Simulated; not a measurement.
# How GaN absorbs and reflects light, part 2 of 2

Wanted: where GaN starts to absorb, how strongly, and its refractive index.

DFT, PBE, plane-wave PAW, default files, scalar-relativistic, independent-particle optical response without local fields.

So far. Step 2 (Ground state and bands): There is a gap, 1.72 eV on the path, so no carriers' term is needed. The cell is left with a pressure of 5.0 GPa, as it stands unrelaxed at this level.

### 3. Spectrum (continued)

Optical constants at common wavelengths, from n + ik = √ε:

| wavelength (nm) | n | k | R (%) | 1/α |
| --- | --- | --- | --- | --- |
| 1550 | 2.49 | 0.000 | 18.3 | over 1 mm |
| 633 | 2.68 | 0.165 | 21.0 | 305 nm |
| 532 | 2.64 | 0.235 | 20.6 | 180 nm |
| 450 | 2.61 | 0.276 | 20.4 | 130 nm |
| 405 | 2.61 | 0.298 | 20.4 | 108 nm |
| 365 | 2.61 | 0.320 | 20.5 | 91 nm |
| 248 | 2.82 | 0.467 | 23.8 | 42 nm |

Rows near the edge hang on the gap, which this functional as a rule makes too small, and phonon-assisted absorption is left out.

The f-sum over the summed bands holds 8.1 of the cell's 18 electrons outside the frozen cores, 12 of which lie in bands more than 12 eV below the Fermi level, whose transitions come at higher energies. Up to 20 eV the strength has a mean oscillator energy of 8.4 eV, close to the main peak.

### 4. Static response with local fields

A static field by perturbation theory: the induced potential is included, and the Born charges come with it.

This step: DFT, PBE, plane-wave PAW, default files, scalar-relativistic, static field response by perturbation theory with local fields.

Contents of input.yaml:

```yaml
crystal:
  lattice:
    - [0.0, 2.2535006075, 2.2535006075]
    - [2.2535006075, 0.0, 2.2535006075]
    - [2.2535006075, 2.2535006075, 0.0]
  atoms:
    - { symbol: Ga, position: [0.0, 0.0, 0.0] }
    - { symbol: "N", position: [0.25, 0.25, 0.25] }
kpoints:
  mp_grid: { grid: [9, 9, 9] }
scf:
  occupations: { method: fixed }
hamiltonian:
  xc: pbe
  pseudopotentials: { kind: paw }
dielectric: {}
```

Run with:

```console
> dft run input.yaml --threads 4 --pin off --max-ram 8192MiB --backend cpu --events-out ev --progress --plain --runs-dir out
```

Numbers of over 12 decimals in the logs are rounded to 6 here.

Log:

```text
[...]
Crystal: 2 atoms, lattice volume = 22.888 Å³
Basis set: ecut = 420 eV, 459 PW (Γ), exchange–correlation on 48×48×48 points (8 copies of the dense FFT grid, shifted against one another)
Bands: 13, of which v1, the nominal top of the filled ones, is band 9 counted from 1 (8 counted from 0)
Symmetry: 24 space group operations
k-points: 125 of 729 (irreducible under 4 space group operations, time reversal used)
[...]
SCF iter   1: F=—  HF=-4167.897660 eV  |F-HF|=—  |Δ(HF+E_count)|=         —  Δρ=6.25e-4  dr2=2.96e-5  ethr=1.77e-3  ⟨swp⟩=4.2  Hψ=7439  notcnv=0  defer=207
[...]
SCF iter   8: F=-4167.897981 eV  HF=-4167.897981 eV  |F-HF|=9.09e-13  |Δ(HF+E_count)|=  2.73e-12  Δρ=1.17e-7  dr2=1.62e-12  ethr=1.00e-12  ⟨swp⟩=3.8  Hψ=5264  notcnv=0
SCF 1 converged in 8 iterations: F = -4167.897981 eV  dr2 = 1.62e-12
[...]
DFPT response loops at Γ: preconditioner auto → none (the input reference at scf.mixing.eps_inf says where Resta's filter doesn't serve); β = 0.50; Broyden in place of MSR1
── the response to a field inside a basis, on 10×10×10 k-points: an SCF that follows is theirs, and a resumed run solves both again ──
Bands: 10, of which v1, the nominal top of the filled ones, is band 9 counted from 1 (8 counted from 0)
k-points: 110 of 1000 (irreducible under 6 space group operations, time reversal used)
[...]
Eigensolver: Dense (110 Hₖ)
SCF iter   1: F=—  HF=-4167.901093 eV  |F-HF|=—  |Δ(HF+E_count)|=         —  Δρ=5.89e-4  dr2=1.67e-5  ethr=1.00e-1
[...]
SCF iter   4: F=-4167.901110 eV  HF=-4167.901110 eV  |F-HF|=1.44e-8  |Δ(HF+E_count)|=   1.64e-6  Δρ=2.18e-5  dr2=5.75e-8  ethr=1.92e-8
SCF 1 converged in 4 iterations: F = -4167.901110 eV  dr2 = 5.75e-8
[...]
SCF converged after 8 iterations
Free energy (F): -4167.897981 eV
[...]
Internal energy: -4167.897981 eV  (E = F + TS)
E sigma→0 (E₀):  -4167.897981 eV
Fermi energy:    9.650015 eV
[...]
--- Band table (eV; the first three rows and the last of 125) ---
  k-point 0: bands = [... 5 lower, -3.5203, 9.6500, 9.6500, 9.6500, 11.3668, 19.9614, 19.9614, 19.9614]
  k-point 1: bands = [... 5 lower, -3.5217, 8.3627, 9.5205, 9.5205, 12.3565, 19.3711, 20.1564, 20.1564]
  k-point 2: bands = [... 5 lower, -3.5187, 6.3192, 9.2143, 9.2143, 13.4992, 18.5562, 20.4101, 20.4101]
  k-point 124: bands = [... 5 lower, -2.1492, 4.0506, 6.0212, 7.9245, 16.4225, 16.9057, 19.1309, 21.6731]
--- Dielectric response (ions clamped): 3 representative field directions + reference, inside a basis on a mesh of 1000 k-points (Σ response iterations 15) ---
  ε∞ (high-frequency dielectric tensor):
        5.964787    -0.000000    -0.000000
       -0.000000     5.964787     0.000000
       -0.000000     0.000000     5.964787
  Born effective charges Z* (e; rows j = field, columns β = displacement):
    site 0:
         2.67151   -0.00000   -0.00000
         0.00000    2.67151    0.00000
         0.00000    0.00000    2.67151
    site 1:
        -2.67151    0.00000    0.00000
        -0.00000   -2.67151   -0.00000
        -0.00000   -0.00000   -2.67151
  Z* charge neutrality: 5.413e-4 e pre-enforcement
  solved inside a basis spanned on kpoints, on 10×10×10 k-points, its susceptibility summed on 14×14×14: ε∞ is read to err by 1.8e-2, Z* by 1.4e-2 e (field_mesh: kpoints solves on kpoints); Z* is corrected for what the basis lacks
```

The job ended after 7.2 s (4 threads of Intel Xeon Platinum 8488C (Sapphire Rapids), shared host; peak memory 0.63 GiB).

This step gave:

```
electronic dielectric constant ε∞, mean over x, y and z (by symmetry where fewer were run) : 5.965
```

ε∞ with local fields:

```
5.96 0.00 0.00
0.00 5.96 0.00
0.00 0.00 5.96
```

Diagonal elements. Born, by row:

| atom | Z*xx (e) | Z*yy (e) | Z*zz (e) |
| --- | --- | --- | --- |
| Ga1 | 2.672 | 2.672 | 2.672 |
| N2 | -2.672 | -2.672 | -2.672 |

Mean Born charges are Ga +2.67 and N -2.67, against formal valences of +3 and -3. They lie near the ionic values.

### 5. Summary of results

| Quantity | Value |
| --- | --- |
| gap on the path | 1.72 eV |
| least direct gap on the path | 1.72 eV |
| electronic dielectric constant ε∞, mean over x, y and z (by symmetry where fewer were run) (independent particles) | 6.09 |
| absorption onset, first axis (α over 10⁴ cm⁻¹, or the direct gap if that lies higher) | 1.74 eV |
| main peak of Im epsilon, first axis | 9.02 eV |
| photocurrent from vertical transitions in a film 500 nm thick on a perfect mirror (two passes), AM1.5G, no front reflection, all carriers collected | 20.8 mA/cm² |
| electronic dielectric constant ε∞, mean over x, y and z (by symmetry where fewer were run) (static response with local fields) | 5.96 |

In words: At this level (PBE, independent particles) GaN has ε∞ = 6.09 (5.96 with local fields) and n = 2.49 at 1550 nm; absorption sets in near 1.7 eV, and Im ε peaks at 9.0 eV. The gap on the path is direct, 1.72 eV. The absorption coefficient passes 10⁴ cm⁻¹ at 1.74 eV, inside the visible range. Distinct maxima of Im ε, read by a parabola through the highest points, lie at 7.25 eV (8.4), 9.02 eV (10.0) and 11.42 eV (8.2). The f-sum over the summed bands holds 8.1 of the cell's 18 electrons outside the frozen cores, 12 of which lie in bands more than 12 eV below the Fermi level, whose transitions come at higher energies. Up to 20 eV the strength has a mean oscillator energy of 8.4 eV, close to the main peak. With local fields and the functional's kernel the static response is 5.96 against 6.09 for independent particles (-2 %). In the base spectrum excitons and phonon-assisted transitions are missing, and so are local fields; PBE gaps are as a rule too small, which pulls the onset down and ε∞ up. In the base run ε includes the program's bounded estimate of what the bands above those summed add.

[Logs are printed without paths, hosts, clocks, repeated set-up lines and the standing remarks that a program may print on its own settings, such as how far it seeks lower states.]

[Hosts, paths, dates, database ids (printed as entryN), source tags and the programs' standing remarks are cut or masked in the printed files.]
